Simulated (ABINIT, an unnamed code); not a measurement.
# Er: heat capacity C_V against temperature, fitted and tested on a withheld row

This is not the structure that Er takes at ambient pressure and room temperature (hexagonal, No. 194); it is a model or a phase of other conditions.

System: Er, 1 Er in the cell, space group Fm-3m. Cell as run: a = 3.425, b = 3.425, c = 3.425 Å, angles 60.0, 60.0, 60.0°, 1 atoms.

Method: DFT PBEsol, scalar-relativistic, plane waves, PseudoDojo norm-conserving, 4f in core pseudopotentials (the lanthanide files made for PBE) (ABINIT 10.8.3). Settings shared by all rows: cutoff 22 Ha, 12×12×12 k-mesh, nonlocal form spherical harmonics, methfessel-paxton occupations, smearing width 0.01 Ha, 4×4×4 q-mesh, DOS mesh 16×16×16. The files freeze the 4f shell of Er into the core, so its moment is left out. The base run prints -1.2 GPa, mostly the error of a finite basis; the relaxation, with a smoothed and higher cutoff, had brought the cell to rest. λ is 0.47 by tetrahedra on the dense mesh and 0.52 by the unnamed code's sums without a broadening; neither is converged in the meshes. These are harmonic frequencies at zero temperature: anharmonic shifts and linewidths and thermal expansion are left out. Spin-orbit coupling is left out, which can matter for the heavy elements here. The 4f electrons are frozen in the core as for a trivalent ion, in files made for PBE, so their moments and any magnetic order are left out. The cutoff lies under the value recommended for these files.

Harmonic thermodynamic functions per atom, summed over the density of states scaled to three modes an atom; melting is ignored.

Computed values, one withheld:

```
temperature (K)  heat capacity C_V (J/mol-atom/K)
              0                              0.00
             50                             16.28
            100                             22.25
            200                                 ?
            300                             24.62
            400                             24.76
            500                             24.83
            600                             24.86
            700                             24.88
            800                             24.90
            900                             24.91
           1000                             24.91
```

Q: What heat capacity C_V should the row at temperature = 200 K hold? Fit a suitable law to the other rows.

**Law.** At high temperature the harmonic heat capacity approaches 3R as C_V = 3R (1 − Θ²/20T² + b/T⁴), a parabola in 1/T², with Θ the second-moment Debye temperature. Only rows above 0.85 × 3R are used. In symbols, C_V = c0 + c1 w + c2 w², w = 10⁴/T², with heat capacity C_V in J/mol-atom/K.

**Fit.** Least squares on 9 rows gives c0 = 24.9429, c1 = -2.9296 and c2 = 0.23663.

```csv
temperature (K),w,computed,fit,computed − fit
100,1,22.25,22.250,0.000
300,0.11111,24.62,24.620,0.000
400,0.0625,24.76,24.761,-0.001
500,0.04,24.83,24.826,0.004
600,0.027778,24.86,24.862,-0.002
700,0.020408,24.88,24.883,-0.003
800,0.015625,24.90,24.897,0.003
900,0.012346,24.91,24.907,0.003
1000,0.01,24.91,24.914,-0.004
```

The intercept, 24.94, stands against 3R = 24.94 J/(mol K). From the linear term, Θ = √(−20 × 10⁴ c1 / c0) = 153 K.

**Prediction.** At temperature = 200 K, w = 0.25, so the law predicts 24.225 J/mol-atom/K. The computed value is 24.23 J/mol-atom/K, within one unit of its last digit of the prediction. The row lies between fitted rows, so this is an interpolation. The miss is of the size of the rounding of the printed values.

Wall times in the study that this comes from, which may hold more runs than are used here (ABINIT, PBEsol, Er, 1 atom, k-mesh 12×12×12, cutoff 22 Ha), on shared hosts:

| run | q-mesh | hardware | wall time |
| --- | --- | --- | --- |
| single point | – | 4 MPI ranks of Arm Neoverse V2 | 6.7 s |
| phonons by linear response | 4×4×4 | 4 MPI ranks of Arm Neoverse V2 | 23 min |
| phonon density of states | 4×4×4 | 1 thread of Arm Neoverse V2 | 0.55 s |

Each time is that of one step. Some steps read the files of earlier runs, which need not all be listed here.

[Host names and launcher messages were left out of these logs when they were recorded.]

[Logs are printed without paths, hosts, clocks, repeated set-up lines and the standing remarks that a program may print on its own settings, such as how far it seeks lower states.]

[Hosts, paths, dates, database ids (printed as entryN), source tags and the programs' standing remarks are cut or masked in the printed files.]
